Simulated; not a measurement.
## GaP (F-43m) under uniaxial strain along [110]

Wanted: the shifts of the zone-centre modes of GaP (F-43m) with strain.

Main program and level: unnamed code; DFT PBE, scalar-relativistic, plane waves, PAW; PAW set soft_1.

This is a report of a sequence of runs, with most program output left out.

### 1. The structure

It takes space group F-43m (No. 216, cubic). The conventional cell has a = 5.451 Å, b = 5.451 Å, c = 5.451 Å, α = 90.00°, β = 90.00°, γ = 90.00°. Nearest to P lie 4 Ga at 2.36 Å. Ga has 4 P at 2.36 Å nearest. Farther neighbours are not listed.

### 2. Relaxation

Harmonic phonons are second derivatives at a point where the forces vanish, and they are wanted at zero stress, so atoms and cell are relaxed first.

input.yaml

```yaml
crystal:
  lattice:
    - [0.0, 2.72525, 2.72525]
    - [2.72525, 0.0, 2.72525]
    - [2.72525, 2.72525, 0.0]
  atoms:
    - { symbol: P, position: [0.75, 0.75, 0.75] }
    - { symbol: Ga, position: [0.0, 0.0, 0.0] }
kpoints:
  mp_grid: { grid: [8, 8, 8] }
hamiltonian:
  xc: pbe
  pseudopotentials: { kind: paw, paw: { folder: soft_1 } }
scf:
  occupations: { method: gaussian, width: 0.02 }
output:
  forces: true
  stress: true
  eigenvalues: true
  write_density: true
  write_potential: true
  elf: true
  volumetric_format: npy
relax:
  adjacent_minimum: "off"
  f_tol: 0.005
  max_steps: 80
  cell: { stress_tol: 0.05 }
```

Launch:

```
$ dft run input.yaml --threads 4 --pin off --max-ram 10240MiB --backend cpu --events-out ev --progress --plain --runs-dir out
```

The job ended after 2.5 s (4 threads of Arm Neoverse V1, shared host; peak memory 0.33 GiB).

Step by step:

```csv
step,energy less that of the first step (eV),largest force component (eV/Å),pressure (GPa),volume (Å³)
1,0.0000,0.0000,2.53,40.48
2,-0.0086,0.0000,0.76,41.34
3,-0.0095,0.0000,0.04,41.72
4*,-0.0097,0.0000,0.04,41.72
```

Relaxation steps marked * repeat the geometry before them on a plane-wave basis chosen anew for their cell, so energy and pressure can jump there.

The run keeps the 24 symmetry operations that it works with, so distortions that break them were not tested.

```
conventional cell, symmetrised  before  after  change
                         a (Å)   5.451  5.506  +1.0 %
                         b (Å)   5.451  5.506  +1.0 %
                         c (Å)   5.451  5.506  +1.0 %
              volume (Å³/atom)   20.24  20.86  +3.1 %
```

Final coordinates:

```xyz
2
Lattice="0.0000 2.7528 2.7528 2.7528 0.0000 2.7528 2.7528 2.7528 0.0000" Properties=species:S:1:pos:R:3 pbc="T T T"
P     4.1292    4.1292    4.1292
Ga    0.0000    0.0000    0.0000
```

This step gave:

```
pressure          : 0.03930 GPa
gap on the k-mesh : 1.582 eV
volume per atom   : 20.86 Å³
```

Valence density in the ac plane of a cell with a along [110], b along [-110] and c along [001] of the cube at fractional y = 0.000, with atoms of P and Ga within 0.2 Å of it. It is the smooth field of the valence electrons, not physical close to the nuclei.

Ten steps, logarithmic in the rise over the least value, from '_' (0 e/Å³) to '@' (35 e/Å³), each cell a mean:
```
%%++::__________..--##%%++::__________..--##
==::..____________..--==::..____________..--
....________________......________________..
____________________________________________
____________________________________________
____________________________________________
____________________________________________
____________________________________________
________........______________........______
______..::::::....__________..::::::....____
____..::......::..________..::......::..____
__....::::__..::....____....::::__..::....__
::....::::::::::::..::::....::::::::::::..::
**==::............::++**==::............::++
@@**::............==%%@@**::............==%%
```
Columns run along a (7.8 Å), rows up along c (5.5 Å), edges of the conventional cell, whose origin can differ from the input's. Atoms in or near the plane, at fractional coordinates: P at (0.75, 0.25), P at (0.25, 0.25), Ga at (0.50, 0.00), Ga at (0.00, 0.00).

Electrostatic potential energy in the ac plane of a cell with a along [110], b along [-110] and c along [001] of the cube at fractional y = 0.000, with atoms of P and Ga within 0.2 Å of it. With pseudopotentials it is smooth inside the atoms' cores, unlike the true potential.

Values in eV, 8 rows by 16 columns, each cell a mean:
```
 20   2   5   9  10   7   0  15  20   2   5   9  10   7   0  15
  3   6   9  10  10  10   7   3   3   6   9  10  10  10   7   3
 10  10  10  10  10  10  10  10  10  10  10  10  10  10  10  10
 11  11  10  10  10  10  11  11  11  11  10  10  10  10  11  11
 11  10   6  -2  -4   4   9  11  11  10   6  -2  -4   4   9  11
  9   7  -9 -37 -39 -21   5   9   9   7  -9 -37 -39 -21   5   9
  1   2  -6 -31 -35 -15   2   1   1   2  -6 -31 -35 -15   2   1
 26   5   2   3   3   4   0  22  26   5   2   3   3   4   0  22
```
Columns run along a (7.8 Å; values clipped at the 3rd and 97th percentile), rows up along c (5.5 Å), edges of the conventional cell, whose origin can differ from the input's. Atoms in or near the plane, at fractional coordinates: P at (0.75, 0.25), P at (0.25, 0.25), Ga at (0.50, 0.00), Ga at (0.00, 0.00).

ELF in the ac plane of a cell with a along [110], b along [-110] and c along [001] of the cube at fractional y = 0.000, with atoms of P and Ga within 0.2 Å of it. It is the smooth field of the valence electrons, not physical close to the nuclei.

Ten even steps from '0' (0.01) to '9' (0.88), each cell a mean:
```
0123333321001233333210
1222100122112221001221
2221000012222210000122
2210000001222100000012
1000000000110000000001
0000000000000000000000
0000222100000002221000
0013566420000135664200
0136888742001368887420
0257756764102577567641
2478301686224783016862
2589502897325895028973
2379857995223798579952
0148989962101489899621
1025777631010257776310
```
Columns run along a (7.8 Å), rows up along c (5.5 Å), edges of the conventional cell, whose origin can differ from the input's. Atoms in or near the plane, at fractional coordinates: P at (0.75, 0.25), P at (0.25, 0.25), Ga at (0.50, 0.00), Ga at (0.00, 0.00).

In this step the volume went from 20.24 to 20.86 Å³/atom.

### 3. Tight relaxation

A first tight relaxation and response on 8×8×8 k points, not shown, drew a warning on the mesh, so the tight relaxation is repeated on 12×12×12 points.

input.yaml

```yaml
crystal:
  lattice:
    - [0.0, 2.7532599356, 2.7532599356]
    - [2.7532599356, 0.0, 2.7532599356]
    - [2.7532599356, 2.7532599356, 0.0]
  atoms:
    - { symbol: P, position: [0.75, 0.75, 0.75] }
    - { symbol: Ga, position: [0.0, 0.0, 0.0] }
kpoints:
  mp_grid: { grid: [12, 12, 12] }
hamiltonian:
  xc: pbe
  pseudopotentials: { kind: paw, paw: { folder: soft_1 } }
scf:
  occupations: { method: fixed }
output:
  forces: true
  stress: true
  eigenvalues: true
relax:
  adjacent_minimum: "off"
  f_tol: 0.001
  max_steps: 60
  cell: { stress_tol: 0.01 }
```

The job ended after 2.8 s (4 threads; peak memory 0.36 GiB; 10 s of CPU time).

Little changed from the start: no atom moved by 0.005 Å and no cell edge by 0.1 %.

This step gave:

```
pressure          : 0.006546 GPa
gap on the k-mesh : 1.578 eV
volume per atom   : 20.87 Å³
```

The forces vanish by symmetry and the pressure is 0.007 GPa, within the tolerances set. The cell now holds 20.87 Å³/atom.

### 4. Modes at rest

The modes at rest are the reference of the series, and the response to a field gives the dielectric tensor and the Born charges.

input.yaml: that of step 3 with these lines changed.

```diff
@@ -16,9 +16,6 @@
 output:
-  forces: true
-  stress: true
   eigenvalues: true
-relax:
-  adjacent_minimum: "off"
-  f_tol: 0.001
-  max_steps: 60
-  cell: { stress_tol: 0.01 }
+phonons:
+  method: dfpt
+  dielectric: true
+  rigid_motions: translations
```

Elapsed: 32 s, on 4 threads; peak memory 0.82 GiB; 2.1 min of CPU time.

Numbers from this step:

```yaml
sum_rule_residual_before_enforcement: 1.27e-4 eV/Å²
miss_of_the_charge_sum_rule: 3.33e-4 e
estimated_error_of_the_dielectric_tensor: 0.03191
estimated_error_of_the_born_charges: 0.01382 e
point_group: -43m
highest_optical_mode_at_the_zone_centre_no_lo_to_term: 344.6 cm⁻¹
lowest_optical_zone_centre_mode: 344.6 cm⁻¹
mean_high_frequency_dielectric_constant: 10.62
largest_born_charge_third_of_the_trace: -2.196 e
mean_static_dielectric_constant: 12.85
top_of_the_zone_centre_spectrum_with_the_field: 379.1 cm⁻¹
```

Without the LO-TO term. Patterns of degenerate modes are one choice out of their space. Modes at Γ, with each element's share of the kinetic energy:

| mode | frequency (cm⁻¹) | symmetry | P % | Ga % |
| --- | --- | --- | --- | --- |
| 1 | 0.0 | acoustic | 31 | 69 |
| 2 | 0.0 | acoustic | 31 | 69 |
| 3 | 0.0 | acoustic | 31 | 69 |
| 4 | 344.6 | T2 | 69 | 31 |
| 5 | 344.6 | T2 | 69 | 31 |
| 6 | 344.6 | T2 | 69 | 31 |

Displacements in mode 5 (344.6 cm⁻¹), the largest set to 1:
```
P1   0.00  1.00  0.00
Ga2  0.00 -0.44  0.00
```

Optical modes at the zone centre, without and with the macroscopic field of the longitudinal modes; each column is sorted by frequency, so a row need not hold one and the same mode. Modes with and without the field, by row:

```csv
rank among optical modes,no field (cm⁻¹),"q along (1, 0, 0) (cm⁻¹)"
1,344.6,344.6
2,344.6,344.6
3,344.6,379.1
```

Born charge (rows field, columns displacement) (e), principal values of the symmetric part by kind of site:

```
atom  atoms with these values    low  middle   high   mean
  P1                        1  -2.20   -2.20  -2.20  -2.20
 Ga2                        1   2.20    2.20   2.20   2.20
```

In full for P1:

```
-2.20  0.00  0.00
 0.00 -2.20  0.00
 0.00  0.00 -2.20
```

High-frequency dielectric tensor:

```
10.62  0.00  0.00
 0.00 10.62  0.00
 0.00  0.00 10.62
```

Static dielectric tensor (ions relaxed, fixed cell):

```
12.85  0.00  0.00
 0.00 12.85  0.00
 0.00  0.00 12.85
```

Transverse modes. Infrared lines, with heights relative to the strongest:

```csv
position (cm⁻¹),label,relative intensity
345,T2,100
```

Before it was imposed, the acoustic sum rule was missed by 1.3e-4 eV/Å² and the charge sum rule by 3.3e-4 e. Small misses are needed for a sound result but don't prove that mesh and cutoff are converged. The lowest optical mode is real, 345 cm⁻¹.

The log warns of the k mesh: “the force constants stand on the 12×12×12 k-mesh, whose period is 12.45 times the interband length at k = (0.0000, 0.0000, 0.0000), direct gap 1.578 eV, under 14: take them and everything formed from them as unconverged”. So the frequencies of this run count as unconverged too.

### 5. Relaxation of a member: uniaxial strain of +4 % along [110]

The cell takes a uniaxial strain of +4 % along [110]. The strained length and the angles are held, while the rest of the cell and the atoms relax.

input.yaml, the sections that differ from step 4:

```yaml
crystal:
  lattice:
    - [0.0555700799, 2.8078202532, 2.7188740753]
    - [2.8078202532, 0.0555700799, 2.7188740753]
    - [2.8633903332, 2.8633903332, 1.0e-10]
  atoms:
    - { symbol: P, position: [0.7518837942, 0.7518837942, 0.7481162058] }
    - { symbol: Ga, position: [-0.0018837942, -0.0018837942, 0.0018837942] }
  conventional_axes: [[0, 0, 1], [1, -1, 0], [1, 1, -1]]
output:
  forces: true
  stress: true
  eigenvalues: true
relax:
  adjacent_minimum: "off"
  f_tol: 0.001
  max_steps: 60
  cell: { stress_tol: 0.01, fix: [a, angles] }
# kpoints, hamiltonian, scf: as in step 4
# phonons: removed
```

Run time: 21 s. Hardware: 4 threads; peak memory 0.51 GiB.

Relaxation path:

```csv
step,energy less that of the first step (eV),largest force component (eV/Å),pressure (GPa),volume (Å³)
1,0.0000,0.0502,-1.86,42.85
2,-0.0004,0.0156,-1.62,42.70
3,-0.0005,0.0012,-1.58,42.66
4,-0.0005,0.0001,-1.58,42.67
5*,-0.0004,0.0001,-1.58,42.67
```

Relaxation steps marked * repeat the geometry before them on a plane-wave basis chosen anew for their cell, so energy and pressure can jump there.

The run keeps the 4 symmetry operations that it works with, so distortions that break them were not tested.

```csv
"conventional cell, symmetrised",before,after,change
a (Å),3.892,3.892,-0.0 %
b (Å),4.049,4.049,+0.0 %
c (Å),5.438,5.414,-0.4 %
volume (Å³/atom),21.43,21.33,-0.4 %
```

Final coordinates:

```xyz
2
Lattice="0.0557 2.8077 2.7072 2.8077 0.0557 2.7072 2.8634 2.8634 0.0000" Properties=species:S:1:pos:R:3 pbc="T T T"
P     4.2951    4.2951    4.0741
Ga    0.0000    0.0000   -0.0134
```

This step gave:

| Property | Result |
| --- | --- |
| pressure | -1.582 GPa |
| gap on the k-mesh | 1.179 eV |
| volume per atom | 21.33 Å³ |

The largest force component left is 0.14 meV/Å.

### 6. Modes of this member: uniaxial strain of +4 % along [110]

The zone-centre modes follow for uniaxial strain of +4 % along [110].

input.yaml, the sections that differ from step 5:

```yaml
crystal:
  lattice:
    - [0.0556608257, 2.8077295074, 2.7071691892]
    - [2.8077295074, 0.0556608257, 2.7071691892]
    - [2.8633903332, 2.8633903332, 1.0e-10]
  atoms:
    - { symbol: P, position: [0.7524686781, 0.7524686781, 0.7475313219] }
    - { symbol: Ga, position: [-0.0024686781, -0.0024686781, 0.0024686781] }
output:
  eigenvalues: true
phonons:
  method: dfpt
# kpoints, hamiltonian, scf: as in step 5
# relax: removed
```

Elapsed: 34 s, on 4 threads; peak memory 1 GiB; 2.1 min of CPU time.

Numbers from this step:

- sum-rule residual before enforcement: 1.68e-4 eV/Å²
- point group: mm2
- highest optical mode at the zone centre (no LO-TO term): 344.2 cm⁻¹
- lowest optical zone-centre mode: 323.8 cm⁻¹

Without the LO-TO term. Patterns of degenerate modes are one choice out of their space. The modes at Γ (shares of kinetic energy by element, %):

```
mode  frequency (cm⁻¹)  symmetry  P %  Ga %
   1               0.0  acoustic   31    69
   2               0.0  acoustic   31    69
   3               0.0  acoustic   31    69
   4             323.8        B2   69    31
   5             335.0        A1   69    31
   6             344.2        B1   69    31
```

Displacements in mode 4 (323.8 cm⁻¹), the largest set to 1:
```
P1   1.00  1.00  0.00
Ga2 -0.44 -0.44  0.00
```

Displacements in mode 6 (344.2 cm⁻¹), the largest set to 1:
```
P1   1.00 -1.00  0.00
Ga2 -0.44  0.44  0.00
```

Without the LO-TO term the lowest optical mode is real, 324 cm⁻¹, and the highest lies at 344.2 cm⁻¹.

### 7. A member of the series: uniaxial strain of -4 % along [110]

The cell takes a uniaxial strain of -4 % along [110]. The strained length and the angles are held, while the rest of the cell and the atoms relax.

input.yaml, the sections that differ from step 6:

```yaml
crystal:
  lattice:
    - [-0.0560939003, 2.6992234384, 2.7868600293]
    - [2.6992234384, -0.0560939003, 2.7868600293]
    - [2.643129538, 2.643129538, 0.0]
  atoms:
    - { symbol: P, position: [0.7479127306, 0.7479127306, 0.7520872694] }
    - { symbol: Ga, position: [0.0020872694, 0.0020872694, -0.0020872694] }
  conventional_axes: [[0, 0, 1], [1, -1, 0], [1, 1, -1]]
output:
  forces: true
  stress: true
  eigenvalues: true
relax:
  adjacent_minimum: "off"
  f_tol: 0.001
  max_steps: 60
  cell: { stress_tol: 0.01, fix: [a, angles] }
# kpoints, hamiltonian, scf: as in step 6
# phonons: removed
```

Elapsed: 17 s, on 4 threads; peak memory 0.49 GiB.

(Continued in part 2 of 2.)

[Logs are printed without paths, hosts, clocks, repeated set-up lines and the standing remarks that a program may print on its own settings, such as how far it seeks lower states.]

[Hosts, paths, dates, database ids (printed as entryN), source tags and the programs' standing remarks are cut or masked in the printed files.]
